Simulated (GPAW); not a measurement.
# Energy-loss spectra of KI at finite momentum

Wanted: the plasmon energy of KI and how it moves with q.

Main program and level: GPAW 26.7.0; DFT, PBE, plane-wave PAW (GPAW data sets), scalar-relativistic, RPA, finite momentum transfer.

### Step 1. The structure

The structure is cubic, space group Fm-3m (No. 225). The conventional cell has a = 7.066 Å, b = 7.066 Å, c = 7.066 Å, α = 90.00°, β = 90.00°, γ = 90.00°. Nearest to I lie 6 K at 3.53 Å. Nearest to K lie 6 I at 3.53 Å. Farther neighbours and most contacts between anions are not listed.

Coordinates:

```cif
data_structure
_symmetry_space_group_name_H-M 'P 1'
_symmetry_Int_Tables_number 1
_cell_length_a 4.9961
_cell_length_b 4.9961
_cell_length_c 4.9961
_cell_angle_alpha 60.000
_cell_angle_beta 60.000
_cell_angle_gamma 60.000
_cell_volume 88.18
loop_
_atom_site_label
_atom_site_type_symbol
_atom_site_fract_x
_atom_site_fract_y
_atom_site_fract_z
_atom_site_occupancy
I1 I 0.50000 0.50000 0.50000 1
K2 K 0.00000 0.00000 0.00000 1
```

### Step 2. Ground state

First the ground state: is it a metal or has it a gap?

This step: DFT, PBE, plane-wave PAW (GPAW data sets), scalar-relativistic, ground state (GPAW 26.7.0).

The input, gs.py:

```python
from ase import Atoms
from ase.dft.bandgap import bandgap
from gpaw import GPAW, PW, FermiDirac

atoms = Atoms(['I', 'K'],
              cell=[[0.000000000000, 3.532775000000, 3.532775000000],
                    [3.532775000000, 0.000000000000, 3.532775000000],
                    [3.532775000000, 3.532775000000, 0.000000000000]],
              scaled_positions=[[0.500000000000, 0.500000000000, 0.500000000000],
                                [0.000000000000, 0.000000000000, 0.000000000000]],
              pbc=[True, True, True])
atoms.calc = GPAW(mode=PW(500), xc='PBE', kpts={'size': (6, 6, 6), 'gamma': True},
                  occupations=FermiDirac(0.05), maxiter=150, txt='gs.txt')
print('energy (eV)', atoms.get_potential_energy())
print('Fermi level (eV)', atoms.calc.get_fermi_level())
print('valence electrons', atoms.calc.get_number_of_electrons())
print('gap (eV)', bandgap(atoms.calc, output=None)[0])
print('direct gap (eV)', bandgap(atoms.calc, direct=True, output=None)[0])
atoms.calc.write('gs.gpw')
```

The run is started by

```
$ OMP_NUM_THREADS=1 python gs.py
```

Numbers of over 12 decimals in the logs are rounded to 6 here.

The log of the run:

```text
__  _  _
 | _ |_)|_||  |
 |__||  | ||/\| - 26.7.0

Versions:
  Python: 3.12.14
  ASE:    3.29.0
  Numpy:  2.5.5
  Scipy:  1.18.1
  Libxc:  7.0.0

Input parameters:
  mode=PW(ecut=500.0),
  kpts=MonkhorstPack(size=(6, 6, 6), gamma=True),
  maxiter=150,
  occupations=Occupations(name='fermi-dirac', width=0.05, fixmagmom=False),
  xc=XC(name='PBE')

Diagonalizing LCAO Hamiltonian
Converting LCAO to pw mode

[...]
|          1 |       -11.519 |     2.000 |
|          2 |       -11.519 |     2.000 |
[...]
|          7 |         0.472 |     2.000 |
|          8 |         4.449 |     0.000 |

Gap: 3.977 eV
Transition (v -> c):
  (s=0, k=0, n=7, [0.00, 0.00, 0.00]) -> (s=0, k=0, n=8, [0.00, 0.00, 0.00])
No difference between direct/indirect transitions

--- standard output ---
energy (eV) -5.722466
Fermi level (eV) 2.226913
valence electrons 16.0
gap (eV) 3.976871
direct gap (eV) 3.976871
[key lines of the parts left out:]
Converged in 9 steps
Free energy:      -5.722466
dipole moment: (-25.748971, -25.748971, -25.748971)  # |e|*Ang
```

Wall time 6.6 s (1 thread of Arm Neoverse V2, shared host); peak memory 0.15 GiB.

Read-outs, printed or worked out from the files:

```
energy                 : -5.722 eV
Fermi energy           : 2.227 eV
gap on the k-mesh      : 3.977 eV
direct gap on the mesh : 3.977 eV
electrons              : 16
```

There is a gap, 3.98 eV on this mesh (points off the mesh can give less).

### Step 3. Bands for the response

The response needs many more empty bands than the density does.

This step: DFT, PBE, plane-wave PAW (GPAW data sets), scalar-relativistic, bands at fixed density (GPAW 26.7.0).

The input, nscf.py:

```python
from ase.dft.bandgap import bandgap
from gpaw import GPAW, FermiDirac

calc = GPAW('gs.gpw').fixed_density(kpts={'size': (9, 9, 9), 'gamma': True}, nbands=56, convergence={'bands': 50},
                                    occupations=FermiDirac(0.001), txt='nscf.txt')
print('gap (eV)', bandgap(calc, output=None)[0])
print('direct gap (eV)', bandgap(calc, direct=True, output=None)[0])
print('top band over the Fermi level (eV)', min(calc.get_eigenvalues(kpt=k)[49] for k in range(len(calc.get_ibz_k_points()))) - calc.get_fermi_level())
calc.write('full.gpw', mode='all')
```

The run is started by

```
$ OMP_NUM_THREADS=1 python nscf.py
```

The log of the run:

```text
Diagonalizing LCAO Hamiltonian
Converting LCAO to pw mode
convergence criteria:
- Maximum integral of absolute [eigenst]ate change: 4e-08 eV^2 / valence electron
maximum number of iterations: 150

SCF iterations
|iter     |      energy | eigst |  dens |
|iter:   1||             | +3.92 |       |
|iter:   2||             | +2.61 |       |
|iter:   3||             | +1.53 |       |
[...]
|iter:  11||             | -6.33 |       |
|iter:  12||             | -7.02 |       |
|iter:  13||             | -7.54c|       |
SCF steps: 13
  __  _  _
 | _ |_)|_||  |
 |__||  | ||/\| - 26.7.0

Versions:
  Python: 3.12.14
  ASE:    3.29.0
  Numpy:  2.5.5
  Scipy:  1.18.1
  Libxc:  7.0.0

Input parameters:
  mode=PW(ecut=500.0),
  convergence={'bands': 50},
  gpts=array([27, 27, 27]),
  kpts=MonkhorstPack(size=(9, 9, 9), gamma=True),
  maxiter=150,
  nbands=56,
  occupations=Occupations(name='fermi-dirac', width=0.001, fixmagmom=False),
  parallel={},
  xc=XC(name='PBE')

--- standard output ---
gap (eV) 3.976871
direct gap (eV) 3.976871
top band over the Fermi level (eV) 29.745567
```

The job ended after 98 s (1 thread; peak memory 0.24 GiB).

### Step 4. Loss at finite momentum

At finite momentum transfer the loss function −Im 1/ε shows plasmons and single-particle transitions.

This step: DFT, PBE, plane-wave PAW (GPAW data sets), scalar-relativistic, RPA, finite momentum transfer (GPAW 26.7.0).

The input, eels.py:

```python
import numpy as np
from gpaw.response.df import DielectricFunction

df = DielectricFunction('full.gpw', frequencies={'type': 'nonlinear', 'domega0': 0.03, 'omega2': 8},
                        ecut=60,
                        eta=0.1,
                        nbands=50,
                        txt='df.txt')
for i, q_c in enumerate([[0.1111111111, 0.0000000000, 0.0000000000], [0.2222222222, 0.0000000000, 0.0000000000], [0.4444444444, 0.0000000000, 0.0000000000]]):
    df.get_eels_spectrum(xc='RPA', q_c=np.array(q_c), filename=f'eels_{i}.csv')
```

The run is started by

```
$ OMP_NUM_THREADS=1 python eels.py
```

The log of the run:

```text
Using integrator: PointIntegrator
NonLinearFrequencyDescriptor(from 0.000 to 63.145 eV, 494 points)
Nonperiodic BCs:  [False False False]
Using integrator: PointIntegrator
NonLinearFrequencyDescriptor(from 0.000 to 63.145 eV, 494 points)
Nonperiodic BCs:  [False False False]

Calculating chi0 body with:
    Ground state adapter containing:
    Number of spins: 1
    Number of kpoints: 729
    Number of irreducible kpoints: 35
    Number of completely occupied states: 8
    Number of partially occupied states: 8

    Linear response parametrization:
    q_c: [0.1111111111, 0.0, 0.0]
    Number of frequency points: 494
    Planewave cutoff: 60.0
    Number of bands: 50
    Number of planewaves: 95
    Broadening (eta): 0.1

Integrating chi0 body.

Symmetries of q_c:
    Direct symmetries (Uq -> q): 6
    Indirect symmetries (TUq -> q): 0
In total 6 allowed symmetries.

165 groups of equivalent kpoints. 77.366255% reduction.

Integral kind: spectral function
```

Elapsed: 70 s, on 1 thread; peak memory 0.42 GiB.

Numbers from this step:

- centre of weight of the strongest loss peak in the window: 11.27 eV

The loss function −Im 1/ε(q,E) has structure finer than the step of the table below, so its rows give means over 1 eV, whole bins alone (the curve runs from 0 to 29.7 eV). Peaks (eV: height): q = 0.17 Å⁻¹ 10.4: 1.22, 11.6: 1.69, 14.8: 1.05, 21.0: 0.778, 23.6: 0.869, 25.9: 0.639; q = 0.34 Å⁻¹ 11.5: 1.55, 14.8: 1.03, 19.3: 0.752, 21.2: 0.783, 23.6: 0.831, 25.9: 0.613; q = 0.68 Å⁻¹ 11.3: 1.00, 14.9: 0.809, 17.2: 0.860, 19.4: 0.835, 21.2: 0.835, 23.6: 0.708, 25.6: 0.545.

The momentum lies along (-0.58, 0.58, 0.58); shown as far as the bands summed reach, 30 eV. Loss function −Im 1/ε(q,E) against energy loss; means over each step:

| energy loss (eV) | q = 0.17 Å⁻¹ | q = 0.34 Å⁻¹ | q = 0.68 Å⁻¹ |
| --- | --- | --- | --- |
| 1 | 8.5e-4 | 7.8e-4 | 5.8e-4 |
| 2 | 0.00187 | 0.00170 | 0.00125 |
| 3 | 0.00350 | 0.00306 | 0.00214 |
| 4 | 0.0171 | 0.00874 | 0.00371 |
| 5 | 0.0510 | 0.0438 | 0.0133 |
| 6 | 0.133 | 0.111 | 0.0656 |
| 7 | 0.275 | 0.247 | 0.158 |
| 8 | 0.275 | 0.266 | 0.216 |
| 9 | 0.317 | 0.304 | 0.278 |
| 10 | 0.640 | 0.616 | 0.452 |
| 11 | 1.10 | 1.05 | 0.798 |
| 12 | 0.838 | 0.714 | 0.455 |
| 13 | 0.400 | 0.414 | 0.387 |
| 14 | 0.579 | 0.547 | 0.501 |
| 15 | 0.858 | 0.840 | 0.688 |
| 16 | 0.621 | 0.629 | 0.622 |
| 17 | 0.633 | 0.681 | 0.783 |
| 18 | 0.583 | 0.605 | 0.662 |
| 19 | 0.587 | 0.633 | 0.714 |
| 20 | 0.616 | 0.627 | 0.654 |
| 21 | 0.708 | 0.687 | 0.684 |
| 22 | 0.398 | 0.414 | 0.445 |
| 23 | 0.471 | 0.457 | 0.461 |
| 24 | 0.556 | 0.538 | 0.519 |
| 25 | 0.466 | 0.457 | 0.453 |
| 26 | 0.581 | 0.559 | 0.518 |
| 27 | 0.376 | 0.377 | 0.369 |
| 28 | 0.335 | 0.342 | 0.350 |
| 29 | 0.406 | 0.410 | 0.409 |

### Step 5. What came out

```json
{
  "centre of weight of the strongest loss peak in the window (loss at finite momentum, q = 0.17 per Å)": "11.3 eV"
}
```

What this shows: At q = 0.17 Å⁻¹ the loss function has distinct maxima near 10.5 eV, 11.6 eV, 14.7 eV and 23.6 eV. Loss at finite momentum: the centre of weight of the main loss peak, taken over the points above half height, moves from 11.3 eV at q = 0.17 Å⁻¹ to 11.1 eV at 0.68 Å⁻¹. Heights and fine structure depend on the k-mesh and the broadening typed. Spin-orbit coupling is left out although heavy atoms are present. The window ends at 30 eV, and stronger loss can lie above it. Excitons are missing, and the PBE gap sets the onset of loss too low as a rule.

[Machine, clock and banner lines and Python warnings are left out of the logs.]

[Logs are printed without paths, hosts, clocks, repeated set-up lines and the standing remarks that a program may print on its own settings, such as how far it seeks lower states.]

[Hosts, paths, dates, database ids (printed as entryN), source tags and the programs' standing remarks are cut or masked in the printed files.]
